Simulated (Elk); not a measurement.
## Electronic structure of magnetic NiI2

Wanted: the exchange-split electronic structure of NiI2.

Program: Elk 11.2.3 (patched build). Level of theory: PBE with U = 6.90 eV, J = 0.90 eV on Ni d; all-electron APW+lo, Dirac cores, scalar-relativistic bands. Results are calculated unless marked as measured.

The database entry behind the starting cell differs from later determinations by our own check (an axis about 0.9 % short against later determinations), so it need not match the best structure at ambient conditions.

## (1) Set-up

It takes space group R-3m (No. 166, trigonal). The conventional cell has a = 3.892 Å, b = 3.892 Å, c = 19.634 Å, α = 90.00°, β = 90.00°, γ = 120.00°. Ni has 6 I at 2.78 Å nearest. I has 3 Ni at 2.78 Å nearest. Farther neighbours and most contacts between anions are not listed.

## (2) The magnetic state

Bands and densities of states are read from a converged potential, so the magnetic state comes first.

This is the lowest of the starts that converged (ferro +).

The last three numbers of an atom's line are a seed field in its sphere. It points against the wanted moment and shrinks by the factor reducebf each loop.

The input, elk.in:

```
tasks
  0

xctype
  20

reducebf
  0.6

epsengy
  1e-05

maxscl
  100

rgkmax
  7.0

nempty
  12

swidth
  0.003

lmaxi
  3

spinpol
  .true.

sppath
  './'

avec
  3.67740703852 2.12315194353 12.36762757703
  -3.67740703852 2.12315194353 12.36762757703
  0.00000000000 -4.24630388725 12.36762757703

atoms
  2
  'Ni.in'
  1
  0.0000000000 0.0000000000 0.0000000000   0.000000 0.000000 -0.200000
  'I.in'
  2
  0.2500000000 0.2500000000 0.2500000000   0.000000 0.000000 0.000000
  0.7500000000 0.7500000000 0.7500000000   0.000000 0.000000 0.000000

ngridk
  6 6 6

dft+u
  1 1
  1 2 0.253570 0.033074
```

The run is started by

```bash
$ OMP_NUM_THREADS=2 elk
```

Numbers of over 12 decimals in the logs are rounded to 6 here.

The program printed:

```text
Warning(linengy): could not find 2 linearisation energies in s.c. loop 7
Warning(gndstate): core states of species 1 leak from the muffin-tin :   0.2649701198E-03
Warning(gndstate): core states of species 2 leak from the muffin-tin :   0.2006071065E-03
Warning(gndstate): forces or DFT+U at lmaxo under 8 : 6
  [figures from our tests cut]: type lmaxo 8 and lmaxapw 10

--- INFO.OUT ---
┌─────────────────────────┐
│ Elk code version 11.2.3 │
└─────────────────────────┘

All units are atomic (Hartree, Bohr, etc.)

┌─────────────────────────────────────────────────┐
│ Ground-state run starting from atomic densities │
└─────────────────────────────────────────────────┘

Lattice vectors :
   3.677407039       2.123151944       12.36762758
  -3.677407039       2.123151944       12.36762758
   0.000000000      -4.246303887       12.36762758

Species : 1 (Ni)
 parameters loaded from : Ni.in
 name : nickel
 nuclear charge    :   -28.00000000
 electronic charge :    28.00000000
 atomic mass :    106991.5231
 muffin-tin radius :    2.400000000
 number of radial points in muffin-tin :    993
 inner part over the whole radius :   0.9944305101E-02
 number on inner part of muffin-tin    :    701
 approximate nuclear radius :   0.7325707712E-04
 number of mesh points to nuclear radius :    335
 atomic positions (lattice), magnetic fields (Cartesian) :
  1 :   0.00000000  0.00000000  0.00000000    0.00000000  0.00000000 -0.20000000

Species : 2 (I)
 parameters loaded from : I.in
 name : iodine
 nuclear charge    :   -53.00000000
 electronic charge :    53.00000000
 atomic mass :    231332.6972
 muffin-tin radius :    2.600000000
 number of radial points in muffin-tin :   1193
 inner part over the whole radius :   0.9964907323E-02
 number on inner part of muffin-tin    :    851
 approximate nuclear radius :   0.9002358621E-04
 number of mesh points to nuclear radius :    431
 atomic positions (lattice), magnetic fields (Cartesian) :
  1 :   0.25000000  0.25000000  0.25000000    0.00000000  0.00000000  0.00000000
  2 :  -0.25000000 -0.25000000 -0.25000000    0.00000000  0.00000000  0.00000000

Total number of atoms per unit cell :    3
Total muffin-tin volume :    205.1501891
 ratio of muffin-tin to unit cell volume :   0.3540882322

Spin treatment :
 spin-polarised
 global magnetic field (Cartesian) :    0.000000000       0.000000000       0.000000000
 collinear magnetisation in z-direction

Number of Bravais lattice symmetries :   12
Number of crystal symmetries         :   12
Crystal has inversion symmetry
Real symmetric eigensolver will be used

k-point grid :      6     6     6
k-point offset :    0.000000000       0.000000000       0.000000000
k-point set is reduced with full crystal symmetry group
Total number of k-points :       32

Muffin-tin radius times maximum |G+k| :    7.000000000
 using average radius
Maximum |G+k| for APW functions       :    2.763157895
Maximum (1/2)|G+k|²                   :    3.817520776
Maximum |G| for potential and density :    12.00000000
Constant for pseudocharge density :    8
 order of it for each species :   15  15
 order of it for pair densities of each species (exact exchange by exxq0 0: 15) :    8  10
Radial integration step length :    1

G-vector grid sizes :     50    50    50
Number of G-vectors :    16775

Maximum angular momentum used for
 APW functions            :    8
 outer part of muffin-tin :    6
 inner part of muffin-tin :    3

Number of empty states         :     36
Total number of valence states :    124
Total number of core states    :     84

Third-order local-orbitals added for an l without core states : T
Total number of local-orbitals :     52

Exchange-correlation functional :     20     0     0
 Perdew-Burke-Ernzerhof, Phys. Rev. Lett. 77, 3865 (1996)
 gradient requirement :    1
 generalised gradient approximation (GGA)

DFT+U calculation
 fully localised limit (FLL)
 see Phys. Rev. B 52, R5467 (1995)
 species : 1 (Ni), l = 2, U =   0.25357000, J =   0.03307400

Smearing type :    3
 Fermi-Dirac
Smearing width :   0.3000000000E-02
Effective electronic temperature (K) :    947.3250744

Mixing type :    3
 Broyden mixing, J. Phys. A: Math. Gen. 17, L317 (1984)

Kohn-Sham potential initialised from atomic data

┌──────────────────────────────┐
│ Self-consistent loop started │
└──────────────────────────────┘

┌─────────────────┐
│ Loop number : 1 │
└─────────────────┘

Energies :
 Fermi                       :     0.20054585276035E-01
 sum of occupied eigenvalues :     -9569.4610955941
 electron kinetic            :      16641.340835224
 core electron kinetic       :      16098.598653637
 Coulomb                     :     -31973.281662516
 Coulomb potential           :     -25625.240483949
 nuclear-nuclear             :     -1496.3058210878
 electron-nuclear            :     -35356.284689624
 Hartree                     :      4879.3088481961
 Madelung                    :     -19160.661420541
 xc potential                :     -585.52022136627
 xc effective B-field        :    -0.12817902203537E-01
 external B-field            :      0.000000
 exchange                    :     -420.53978248294
 correlation                 :     -7.082264
 DFT+U                       :     0.913619
 electron entropic           :    -0.27277901136507E-02
 total energy                :     -15758.651981727
 (external B-field energy excluded from total)

Density of states at Fermi energy :    95.52394661
 (states/Hartree/unit cell)

Estimated indirect band gap :   0.8936610660E-03
 from k-point 22 to k-point 5
Estimated direct band gap   :   0.2298091763E-02
 at k-point 14

Charges :
 core                        :    84.00000000
 valence                     :    50.00000000
 interstitial                :    5.154436852
 muffin-tins (core leakage)
  species : 1 (Ni)
   atom 1                    :    27.82458374     (  0.2569412072E-03)
  species : 2 (I)
   atom 1                    :    50.51048970     (  0.2023069913E-03)
   atom 2                    :    50.51048970     (  0.2023069913E-03)
 total in muffin-tins        :    128.8455631
 total calculated charge     :    133.9984388
 total charge                :    134.0000000
 error                       :   0.1561233377E-02

Moments :
 interstitial                :   0.8950796403E-01
 muffin-tins
  species : 1 (Ni)
   atom 1                    :   0.6256353973
  species : 2 (I)
   atom 1                    :   0.1486591062
   atom 2                    :   0.1486591062
 total in muffin-tins        :   0.9229536097
 total moment                :    1.012461574

[... earlier loops left out ...]

┌──────────────────┐
│ Loop number : 29 │
└──────────────────┘

Energies :
 Fermi                       :     0.184876
 sum of occupied eigenvalues :     -9552.0639515836
 electron kinetic            :      16635.467576205
 core electron kinetic       :      16097.837557623
 Coulomb                     :     -31968.239562042
 Coulomb potential           :     -25630.549052515
 nuclear-nuclear             :     -1496.3058210878
 electron-nuclear            :     -35340.486595708
 Hartree                     :      4868.5528547532
 Madelung                    :     -19152.965035785
 xc potential                :     -556.88387624890
 xc effective B-field        :    -0.98598965150127E-01
 external B-field            :      0.000000
 exchange                    :     -419.89557751429
 correlation                 :     -7.064615
 DFT+U                       :     0.842863
 electron entropic           :    -0.21837302257949E-06
 total energy                :     -15758.889315834
 (external B-field energy excluded from total)

Density of states at Fermi energy :   0.1877965025E-02
 (states/Hartree/unit cell)

Estimated indirect band gap :   0.6576337278E-01
 from k-point 32 to k-point 8
Estimated direct band gap   :   0.7140739268E-01
 at k-point 9

Charges :
 core                        :    84.00000000
 valence                     :    50.00000000
 interstitial                :    5.254975767
 muffin-tins (core leakage)
  species : 1 (Ni)
   atom 1                    :    26.80156868     (  0.2649701198E-03)
  species : 2 (I)
   atom 1                    :    50.97172777     (  0.2006071065E-03)
   atom 2                    :    50.97172777     (  0.2006071065E-03)
 total in muffin-tins        :    128.7450242
 total calculated charge     :    133.9985058
 total charge                :    134.0000000
 error                       :   0.1494195720E-02

Moments :
 interstitial                :  -0.1045761197
 muffin-tins
  species : 1 (Ni)
   atom 1                    :   -1.656428589
  species : 2 (I)
   atom 1                    :  -0.1194432983
   atom 2                    :  -0.1194432983
 total in muffin-tins        :   -1.895315186
 total moment                :   -1.999891305

┌──────────────────────────────┐
│ Self-consistent loop stopped │
└──────────────────────────────┘

Warning : core states of species 1 leak from the muffin-tin :   0.2649701198E-03

Warning : core states of species 2 leak from the muffin-tin :   0.2006071065E-03

Warning : forces or DFT+U at lmaxo under 8 : 6

Wrote STATE.OUT
```

Elapsed: 5.8 min, on 2 threads of Arm Neoverse V2, shared host; peak memory 0.31 GiB; 11 min of CPU time.

Spin moment in the muffin-tin sphere by atom:

```csv
atom,spin moment in the muffin-tin sphere (μB)
Ni1,-1.66
I2,-0.12
I3,-0.12
```

Numbers from this step:

* density of states at the Fermi level: 6.90e-5 states/eV/cell
* moment between the spheres: -0.1046 μB
* magnetization: -2.000 μB
* final state: ferromagnetic

The seeded moments ended reversed as a whole, which leaves the pattern as it was.

## (3) Levels along a path and on the mesh

The potential is kept. Point names follow a standard table for this cell's lattice and can differ from other conventions. The density of states is interpolated from the levels on the mesh (so its value at the Fermi level can differ from the smeared one of the ground-state run), and the bands are solved anew along a path of special points.

elk.in: that of step 2 with these lines changed.

```diff
@@ -1,3 +1,7 @@
 tasks
-  0
+  10
+  20
+  15
+  33
+  73
 
@@ -42,3 +46,3 @@
   1
-  0.0000000000 0.0000000000 0.0000000000   0.000000 0.000000 -0.200000
+  0.0000000000 0.0000000000 0.0000000000   0.000000 0.000000 -0.000200
   'I.in'
@@ -54 +58,22 @@
   1 2 0.253570 0.033074
+
+wplot
+  300 60 1
+  -0.35000 0.25000
+
+plot1d
+  7 84
+  0.00000000 0.00000000 0.00000000
+  0.50000000 0.50000000 0.50000000
+  0.81368625 0.18631375 0.50000000
+  0.50000000 -0.18631375 0.18631375
+  0.50000000 0.00000000 0.00000000
+  0.00000000 0.00000000 0.00000000
+  0.34315688 -0.34315688 0.00000000
+
+plot3d
+  0 0 0
+  1 0 0
+  0 1 0
+  0 0 1
+  35 35 35
```

The run is started by

```bash
$ OMP_NUM_THREADS=2 elk
```

The program printed:

```text
┌─────────────────────────────────┐
│ Elk code version 11.2.3 started │
└─────────────────────────────────┘

Info(readinput): the functional depends on the density's gradient
 muffin-tin radial points multiplied by    2.00000
 (not where nrmtscf is given)

┌───────────────────┐
│ Current task : 10 │
└───────────────────┘

Info(writedos):
 Total density of states written to TDOS.OUT

 Partial density of states written to PDOS_Sss_Aaaaa.OUT
 for all species and atoms

 Spin-quantisation axis :    0.000000000       0.000000000       1.000000000

 Eigenvalues of a random matrix symmetrised with the site
 symmetries in the Yₗₘ basis written to ELMIREP.OUT for all
 species and atoms. Degenerate eigenvalues correspond to
 irreducible representations of each site symmetry group

 Interstitial density of states written to IDOS.OUT

 Fermi energy is at zero in plots

 DOS units are states/Hartree/unit cell

┌───────────────────┐
│ Current task : 20 │
└───────────────────┘

Info(bandstr):
 Band structure plot written to BAND.OUT

 Fermi energy is at zero in plot

 Vertex location lines written to BANDLINES.OUT

┌───────────────────┐
│ Current task : 15 │
└───────────────────┘

Info(writelsj):
 muffin-tin L, S and J expectation values written to LSJ.OUT

┌───────────────────┐
│ Current task : 33 │
└───────────────────┘

Info(rhoplot): 3D density plot written to RHO3D.OUT

┌───────────────────┐
│ Current task : 73 │
└───────────────────┘

Info(vecplot):
 3D magnetisation density written to MAG3D.OUT

┌──────────────────┐
│ Elk code stopped │
└──────────────────┘
```

Wall time 82 s (2 threads); peak memory 0.31 GiB; 2.6 min of CPU time.

The electronic bands at the labelled points (eV, zero at the Fermi level; # counts the bands kept):

```csv
point,up #7,up #8,up #9,up #10,down #8,down #9,down #10,down #11
Γ,-1.10,-0.93,-0.93,1.37,-1.06,-1.06,-1.06,-1.06
0.44 of the way,-1.87,-1.01,-1.01,1.40,-1.18,-1.18,-0.94,-0.94
T,-1.86,-1.13,-1.13,1.45,-1.26,-1.26,-0.87,-0.87
halfway,-2.44,-2.27,-1.96,1.14,-2.67,-2.49,-1.79,-1.56
H2,-3.63,-2.53,-2.51,1.13,-3.84,-3.62,-2.10,-1.97
0.43 of the way,-3.53,-2.61,-2.48,1.11,-4.11,-3.57,-2.14,-1.97
H0,-3.63,-2.53,-2.51,1.13,-3.84,-3.62,-2.10,-1.97
0.55 of the way,-3.30,-2.71,-2.59,1.01,-3.50,-3.41,-2.21,-2.10
L,-3.03,-2.36,-2.32,1.22,-3.28,-2.52,-2.48,-1.62
halfway,-2.28,-1.70,-1.58,1.17,-3.02,-1.90,-1.45,-1.30
Γ,-1.10,-0.93,-0.93,1.37,-1.06,-1.06,-1.06,-1.06
halfway,-2.75,-2.06,-1.70,0.94,-3.60,-2.24,-2.19,-1.00
S0,-3.53,-2.61,-2.48,1.12,-4.13,-3.56,-2.15,-1.97
```

The density of states has structure finer than the step of the table below, so its rows give means over 0.5 eV, whole bins alone (the curve runs from -9.52 to 6.75 eV). Peaks (eV: height): up -6.04: 5.11, -5.77: 7.29, 1.14: 4.33, 1.36: 5.50; down -8.00: 8.53, -6.15: 11.7, -5.06: 2.93, 5.77: 2.66; Ni1 d up -6.04: 3.53, -5.77: 6.43, 1.14: 3.36, 1.36: 4.11; Ni1 d down -8.00: 7.82, -6.15: 10.7; I2 p up -4.84: 0.540, -4.35: 0.369, -2.29: 0.904, 1.36: 0.375.

The density of states by energy, zero at the Fermi level; means over each step; values in states/eV/cell:

```csv
energy (eV),up,down,Ni1 d up,Ni1 d down,I2 p up,I2 p down
-8.5,0,0,0,0,0,0
-8.0,0,3.97,0,3.61,0,0.0563
-7.5,0,0.0343,0,0.0306,0,5.0e-4
-7.0,0,0,0,0,0,0
-6.5,0.0367,2.32,0.0204,1.83,0.00301,0.0780
-6.0,3.80,3.68,2.96,3.37,0.136,0.0331
-5.5,2.17,0.109,1.95,0.0287,0.0276,0.0159
-5.0,1.54,1.81,0.398,0.329,0.233,0.297
-4.5,1.38,1.09,0.204,0.0795,0.274,0.242
-4.0,0.572,0.475,0.0634,0.0326,0.129,0.112
-3.5,1.22,1.30,0.0856,0.0568,0.306,0.334
-3.0,1.65,1.39,0.120,0.0452,0.436,0.380
-2.5,2.72,1.32,0.290,0.0416,0.756,0.385
-2.0,2.13,1.81,0.283,0.0766,0.611,0.556
-1.5,0.711,2.05,0.0468,0.100,0.229,0.675
-1.0,0.0752,0.639,0.00222,0.0298,0.0260,0.224
-0.5,0,0,0,0,0,0
0.0,0,0,0,0,0,0
0.5,0,0,0,0,0,0
1.0,1.94,0,1.51,0,0.0863,0
1.5,2.06,0.00759,1.53,3.0e-5,0.140,3.8e-4
2.0,0.0262,0.183,0.00481,8.4e-4,0.00156,0.0122
2.5,0.361,0.688,0.0225,0.00409,0.0258,0.0601
3.0,0.812,0.695,0.0231,0.00469,0.0736,0.0707
3.5,0.623,0.398,0.0107,0.00242,0.0605,0.0388
4.0,0.184,0.0540,0.00168,3.9e-4,0.0155,0.00300
4.5,0.636,1.11,0.00915,0.0101,0.0148,0.0257
5.0,1.43,1.10,0.0295,0.0168,0.0447,0.0334
5.5,0.887,1.36,0.0305,0.0331,0.0363,0.0590
6.0,1.83,1.83,0.0402,0.0304,0.0843,0.0799
```

## (4) Summary of results

| Quantity | Value |
| --- | --- |
| state | ferromagnetic |
| largest moment | 1.66 μB |

Right at the Fermi level (the table gives means over its steps) the density of states is 0 states/eV a cell for spin up and 0 for spin down: a gap in both channels. Within the window shown, the centres of the Ni1 d states of the two spins lie 3.5 eV apart, a rough measure of the splitting of the spins, to which the U adds. The state is the lowest of the starts that converged; no opposed start was among them. These are Kohn–Sham levels without spin–orbit coupling. With a GGA and lmaxo under 10 this build's totals carry angular errors that reach some ten meV an atom in oxides, so smaller differences are in doubt. A linearisation energy was not found in some loops, which can move the energies.

[Logs and program files are shortened in this print: banners, set-up blocks, solver, clock and traceback lines can be left out without a mark of their own.]

[Logs are printed without paths, hosts, clocks, repeated set-up lines and the standing remarks that a program may print on its own settings, such as how far it seeks lower states.]

[Hosts, paths, dates, database ids (printed as entryN), source tags and the programs' standing remarks are cut or masked in the printed files.]

[Where a cell is said to come from a database of computed structures, the database is the Materials Project.]
